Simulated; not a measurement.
# G0W0 on several functionals: Bi2Te3 (Tellurobismuthite)

Aim: G0W0 for Bi2Te3 (Tellurobismuthite) on several starting functionals, at one mesh, band count and screening cutoff.

Method: G0W0 on several functionals, plane waves, PAW.

## 1. Set-up

The structure is trigonal, space group R-3m (No. 166). The conventional cell has a = 4.386 Å, b = 4.386 Å, c = 30.497 Å, α = 90.00°, β = 90.00°, γ = 120.00°. Nearest to Bi lie 6 Te at 3.07 to 3.25 Å. Nearest to Te lie 6 Bi at 3.25 Å. Te has 3 Bi at 3.07 Å nearest. Farther neighbours and most contacts between anions are not listed.

The cell and positions come from the Crystallography Open Database and are kept as given unless a step says otherwise. Spin-orbit coupling is left out unless a step names it. The default PAW set here is soft_2. Its files were made with PBE.

## 2. G0W0 on PBE

G0W0 replaces the xc potential by the self-energy, built once from these orbitals. Only a window of levels is corrected, while the sums run over the empty bands that the input names.

This step: G0W0 on PBE, plane waves, PAW.

Input file input.yaml:

```yaml
crystal:
  lattice:
    - [2.193, 1.2661291403, 10.1656666667]
    - [-2.193, 1.2661291403, 10.1656666667]
    - [0.0, -2.5322582807, 10.1656666667]
  atoms:
    - { symbol: Bi, position: [0.4, 0.4, 0.4] }
    - { symbol: Bi, position: [0.6, 0.6, 0.6] }
    - { symbol: Te, position: [0.0, 0.0, 0.0] }
    - { symbol: Te, position: [0.2095, 0.2095, 0.2095] }
    - { symbol: Te, position: [0.7905, 0.7905, 0.7905] }
kpoints:
  mp_grid: { grid: [4, 4, 4] }
hamiltonian:
  xc: pbe
scf:
  occupations: { method: fixed }
gw:
  n_empty_bands: 1087
  ecut_chi: 200.0
  qp_bands: [v2, c2]
  qp_kpoints: band_edges
  screening: { model: contour_deformation }
```

Run with:

```bash
dft run input.yaml --threads 3 --pin off --max-ram 92160MiB --backend cuda --events-out ev --progress --plain --runs-dir out --devices 1 --max-vram 13GiB  # rebuilt from the run's record
```

Numbers of over 12 decimals in the logs are rounded to 6 here.

The log of the run:

```text
GPUs: using 1 of 1 available (devices: 1).
Engine: dft, x86_64-unknown-linux-gnu
Pseudopotentials: kind: paw
Pseudopotential: Bi, paw, valence charge 15, recommended cutoff 420 eV (normal), Bi.paw
Pseudopotential: Te, paw, valence charge 16, recommended cutoff 420 eV (normal), Te.paw
Functional definition: PBE
  parameter kappa = 0.804
  parameter beta = 0.066725
  exchange = pbe_x(kappa = kappa, mu = beta*pi^2/3)
  correlation = pbe_c(beta = beta)
device memory: the entry about to start is reckoned to put 4.8 GiB on a device that reports 56.6 GiB free (of which the cap on the GPU budget leaves the run 13.0 GiB)
GPU FFT provider: cuFFT
GPU libraries: cuBLAS 13.8.2, cuFFT 12.4.0, cuSOLVER 12.3.4
Crystal: 5 atoms, lattice volume = 169.357 Å³
Basis set: ecut = 420 eV, 3345 PW (Γ)
Bands: 47, of which v1, the nominal top of the filled ones, is band 39 counted from 1 (38 counted from 0)
Symmetry: 12 space group operations
Space group: R-3m (ITA 166), of the structure as read, at distance tolerance 5.5e-5 Å
k-points: 13 of 64
Non-local potential: Bi, projectors of the file, l = 0: 2, l = 1: 2, l = 2: 2, l = 3: 2
Non-local potential: Te, projectors of the file, l = 0: 2, l = 1: 2, l = 2: 2, l = 3: 2
PAW form: soft (Blöchl's): semilocal exchange-correlation on the pseudo side does not see the compensation charge
PAW one-centre angular grid: Bi, 590 points (default); XC on 64 Gauss nodes
PAW one-centre angular grid: Te, 590 points (default); XC on 64 Gauss nodes
Initial density: superposition of atomic densities (neutral atoms: chi_scale 0, normalization atom), corrected by the library's trained network
Initial wavefunctions: pseudopotential atomic-orbital guess
GPU buffer pool allocated for 373248 grid points (all kernels)
GPU transforms: local potential and band sums: pruned to the plane-wave sphere, on 72×72×72
Functional: x = pbe(κ = 0.804, μ = 0.219515), c = pbe(β = 0.066725)
SCF iter   1: F=—  HF=-45734.113925 eV  |F-HF|=—  |Δ(HF+E_count)|=         —  Δρ=1.01e-3  dr2=2.67e-3  ethr=1.77e-3  ⟨swp⟩=5.2  Hψ=2030  notcnv=0  defer=71
preconditioner: auto → Resta (q_TF=auto, 2.398 Å⁻¹)  ε∞=4.2  [insulator: Δε(μ)=0.295 eV  Ē_g=8.431 eV  n_scr=42 (ndim 8)  ℏωp=15.1 eV  f_vac=0.015  ε∞_Penn≈4.2]
SCF iter   2: F=—  HF=-45734.110771 eV  |F-HF|=—  |Δ(HF+E_count)|=   3.15e-3  Δρ=5.24e-4  dr2=5.06e-4  ethr=3.43e-6  ⟨swp⟩=2.9  Hψ=1308  notcnv=0  defer=76
SCF iter   3: F=—  HF=-45734.110949 eV  |F-HF|=—  |Δ(HF+E_count)|=   1.78e-4  Δρ=2.10e-4  dr2=7.17e-5  ethr=6.48e-7  ⟨swp⟩=2.0  Hψ=920  notcnv=0  defer=75
SCF iter   4: F=—  HF=-45734.111007 eV  |F-HF|=—  |Δ(HF+E_count)|=   5.82e-5  Δρ=7.22e-5  dr2=1.24e-5  ethr=9.20e-8  ⟨swp⟩=2.0  Hψ=769  notcnv=0  defer=62
SCF iter   5: F=—  HF=-45734.111013 eV  |F-HF|=—  |Δ(HF+E_count)|=   6.42e-6  Δρ=3.33e-5  dr2=8.34e-6  ethr=1.59e-8  ⟨swp⟩=2.0  Hψ=769  notcnv=0  defer=70
SCF iter   6: F=—  HF=-45734.111013 eV  |F-HF|=—  |Δ(HF+E_count)|=   2.07e-7  Δρ=9.86e-6  dr2=1.72e-7  ethr=1.07e-8  ⟨swp⟩=2.0  Hψ=644  notcnv=0  defer=71
SCF iter   7: F=-45734.111013 eV  HF=-45734.111013 eV  |F-HF|=1.02e-10  |Δ(HF+E_count)|=   2.63e-7  Δρ=2.79e-6  dr2=1.35e-8  ethr=1.28e-10  ⟨swp⟩=11.3  Hψ=2739  notcnv=0
SCF 1 converged in 7 iterations: F = -45734.111013 eV  dr2 = 1.35e-8
  greatest PAW one-centre occupation: 0.998 electrons in one spin orbital (limit 2), on the Te atom at site 4 (counted from 0), in its partial waves of l = 2
device memory: the entry about to start is reckoned to put 5.8 GiB (of the 5.9 GiB reckoned in all, the device holds 0.1 GiB already) on a device that reports 59.1 GiB free (of which the cap on the GPU budget leaves the run 13.0 GiB)
NSCF: frozen V_eff on 13 k-points
the band table was solved once the SCF had ended and its energy, with any forces and stress, was formed, with the checks that follow a solve (2522 applications of the Hamiltonian). They found nothing against the state; the energy, forces and stress were not computed again (output.eigenvalues in the input reference)
device memory: the entry about to start is reckoned to put 7.4 GiB on a device that reports 59.1 GiB free (of which the cap on the GPU budget leaves the run 13.0 GiB)
NSCF: frozen V_eff on 13 k-points
G₀W₀ screening: q 1/13
[... further progress lines ...]
device memory: the entry about to start is reckoned to put 1.4 GiB on a device that reports 50.8 GiB free (of which the cap on the GPU budget leaves the run 13.0 GiB)
NSCF: frozen V_eff on 1 k-points
device memory: the entry about to start is reckoned to put 1.4 GiB on a device that reports 50.3 GiB free (of which the cap on the GPU budget leaves the run 13.0 GiB)
NSCF: frozen V_eff on 1 k-points
device memory: the entry about to start is reckoned to put 1.4 GiB on a device that reports 50.3 GiB free (of which the cap on the GPU budget leaves the run 13.0 GiB)
NSCF: frozen V_eff on 1 k-points
SCF converged after 7 iterations
Free energy (F): -45734.111013 eV
Harris-Foulkes:  -45734.111013 eV  (|F-HF|=1.02e-10)
Internal energy: -45734.111013 eV  (E = F + TS)
E sigma→0 (E₀):  -45734.111013 eV
Fermi energy:    9.314846 eV
--- Per-component energies (eV) ---
  E_band       = -991.294221
  E_kinetic    = 1144.303925
  E_local      = -6864.172671  (includes V_loc(G=0)·N_el)
  E_nonlocal   = 191.572954
  E_hartree    = 3425.134528
  E_xc         = -676.467751
  E_vxc        = -601.883998  (∫ρ·V_xc dr)
  E_paw        = -35312.456866  (= ΣΔE_a)
  E_vpaw       = -1711.382687  (= ΣTr[D̂ρ^β])
  E_aug_tail   = -0.001460  (compensation charges beyond the density's cutoff)
  E_ewald      = -7642.023672
  E_smearing   = -0.000000  (= −TS)
  E_closure    = 0.000000  (closes the sum)
  Σ components = -45734.111013   (vs F -45734.111013, Δ=0.00e0)
--- Band table (eV; the first three rows and the last of 13) ---
  k-point 0: bands = [... 35 lower, 7.6072, 8.4498, 8.4498, 9.3148, 9.6120, 9.9675, 9.9675, 11.2870, ... 4 higher]
  k-point 1: bands = [... 35 lower, 7.2935, 8.3348, 8.4376, 8.7001, 10.3347, 10.7445, 10.7789, 11.8306, ... 4 higher]
  k-point 2: bands = [... 35 lower, 6.4065, 6.9024, 8.4003, 8.8063, 9.8946, 10.3731, 12.0634, 12.1010, ... 4 higher]
  k-point 12: bands = [... 35 lower, 7.9025, 8.1598, 8.1598, 8.8749, 10.1603, 10.4495, 10.4495, 10.9607, ... 4 higher]
--- G₀W₀: contour deformation, 8 samples at zero and on the imaginary axis and 1 off it, 64 q-points, 1087 empty bands' worth ---
  eigenvalues of the whole cell's RPA ε∞ on this k-mesh (on a slab, of 1 + 4πα/V) = 47.3854, 47.3854, 54.3972; static W/v taken at q = 0 is 0.022305
  gw.qp_kpoints: band_edges: 8 of 13 stored k-points solved, in 1 pass; an edge of the gap read off the rows below is read off those points alone
    valence top: of the k-points left out ik 1 came nearest to being solved in a further pass, in band 39 (counted from 1, as in the quasiparticle table): it holds the edge there only if its correction is more favourable than any solved in that band by at least 0.573 eV; those differ by 0.091 eV
    conduction bottom: of the k-points left out ik 1 came nearest to being solved in a further pass, in band 40 (counted from 1, as in the quasiparticle table): it holds the edge there only if its correction is more favourable than any solved in that band by at least 0.687 eV; those differ by 0.063 eV
    ik  band        ε_KS         Σx   Σc(E_QP)       V_xc       Z   E_QP_lin       E_QP  E_QP is
     0    38      8.4498   -15.3293     0.9478   -13.8783  0.7384     7.9342     7.9466  root
     0    39      9.3148   -14.6093    -0.1877   -14.3399  0.7519     8.8501     8.8579  root
     0    40      9.6120   -10.0424    -3.0298   -12.8399  0.7698     9.3799     9.3797  root
     0    41      9.9675   -10.0316    -3.0892   -12.8830  0.7585     9.7302     9.7297  root
     2    38      8.4003   -15.2981     0.9431   -13.8473  0.7382     7.8813     7.8926  root
     2    39      8.8063   -14.7723     0.2487   -14.0409  0.7489     8.3145     8.3235  root
     2    40      9.8946    -9.8159    -3.1387   -12.7273  0.7682     9.6677     9.6673  root
     2    41     10.3731    -9.9764    -3.1687   -12.9172  0.7565    10.1460    10.1452  root
     5    38      7.5378   -14.3934     1.0665   -12.8380  0.7302     7.0381     7.0489  root
     5    39      8.8376   -15.2386     0.4518   -14.2995  0.7475     8.3410     8.3503  root
     5    40     10.4650   -10.2117    -3.3219   -13.3286  0.7581    10.2605    10.2601  root
     5    41     11.6061   -10.7247    -3.7568   -14.2691  0.7367    11.3953    11.3937  root
     6    38      7.7669   -15.1143     1.3947   -13.2243  0.7153     7.2686     7.2717  root
     6    39      8.3572   -14.8921     0.6541   -13.7322  0.7426     7.8408     7.8514  root
     6    40     10.1708    -9.5247    -3.1078   -12.3918  0.7666     9.9304     9.9301  root
     6    41     10.8363    -9.1620    -3.6353   -12.5481  0.7477    10.5880    10.5871  root
     7    38      8.3240   -15.2630     1.0109   -13.7551  0.7348     7.8152     7.8270  root
     7    39      9.0490   -14.2249    -0.1899   -13.9995  0.7526     8.6266     8.6337  root
     7    40      9.9222   -10.4819    -3.0031   -13.2168  0.7579     9.6548     9.6540  root
     7    41     10.1661   -10.1328    -3.1703   -13.0655  0.7526     9.9297     9.9286  root
     8    38      8.5427   -15.3730     0.8894   -13.9831  0.7403     8.0307     8.0422  root
     8    39      9.0360   -14.8756     0.1426   -14.2588  0.7508     8.5533     8.5619  root
     8    40      9.9891   -10.1436    -3.1984   -13.1225  0.7663     9.7700     9.7696  root
     8    41     10.4046   -10.1709    -3.2210   -13.1687  0.7544    10.1822    10.1815  root
    11    38      8.3857   -15.1129     0.7693   -13.8542  0.7396     7.8855     7.8963  root
    11    39      8.5816   -14.9679     0.4325   -14.0385  0.7472     8.0746     8.0847  root
    11    40     10.4636    -9.7587    -3.2944   -12.8345  0.7599    10.2455    10.2451  root
    11    41     10.4927    -9.8909    -3.2195   -12.8803  0.7601    10.2631    10.2626  root
    12    38      8.1598   -15.2913     1.1743   -13.6238  0.7278     7.6568     7.6666  root
    12    39      8.8749   -14.5522     0.1158   -14.0205  0.7474     8.4508     8.4589  root
    12    40     10.1603   -10.2181    -3.2724   -13.2340  0.7493     9.9048     9.9038  root
    12    41     10.4495   -10.2434    -3.3257   -13.3376  0.7443    10.2186    10.2180  root
```

It took 2.2 min on 1 × NVIDIA H100 80GB HBM3 (shared by 6 runs) with 3 threads of AMD EPYC 7R13 (Zen 3), shared host; peak memory 4.5 GiB.

This step gave:

* bands summed: 1126
* RPA ε∞ on this mesh (eigenvalues): 47.39, 47.39, 54.40
* plane waves in the screening matrix: 1073
* q-points in the mesh: 64
* G0W0 gap on the mesh: 0.5218 eV
* k of the valence top: 0, 0, 0
* k of the conduction bottom: 0, 0, 0
* starting gap on the mesh: 0.2971 eV
* Z at the valence top: 0.7519
* Z at the conduction bottom: 0.7698
* least direct G0W0 gap on the computed points: 0.5218 eV

The gap on the mesh goes from 0.30 eV to 0.52 eV, a correction of +0.22 eV. Between the two edge states, bare exchange in place of the xc potential would open the gap by 3.07 eV, and correlation takes back 2.84 eV.

(Continued in part 2 of 2.)

[Paths, hosts, dates, memory and timing lines, banners, echoed tables and standing remarks are left out of the program output.]

[Logs are printed without paths, hosts, clocks, repeated set-up lines and the standing remarks that a program may print on its own settings, such as how far it seeks lower states.]

[Runs of the session that timed out or met a known fault of the program may be left out.]

[Cells called generated may have been cut or substituted from an entry of the Crystallography Open Database or the Materials Project.]

[Hosts, paths, dates, database ids (printed as entryN), source tags and the programs' standing remarks are cut or masked in the printed files.]
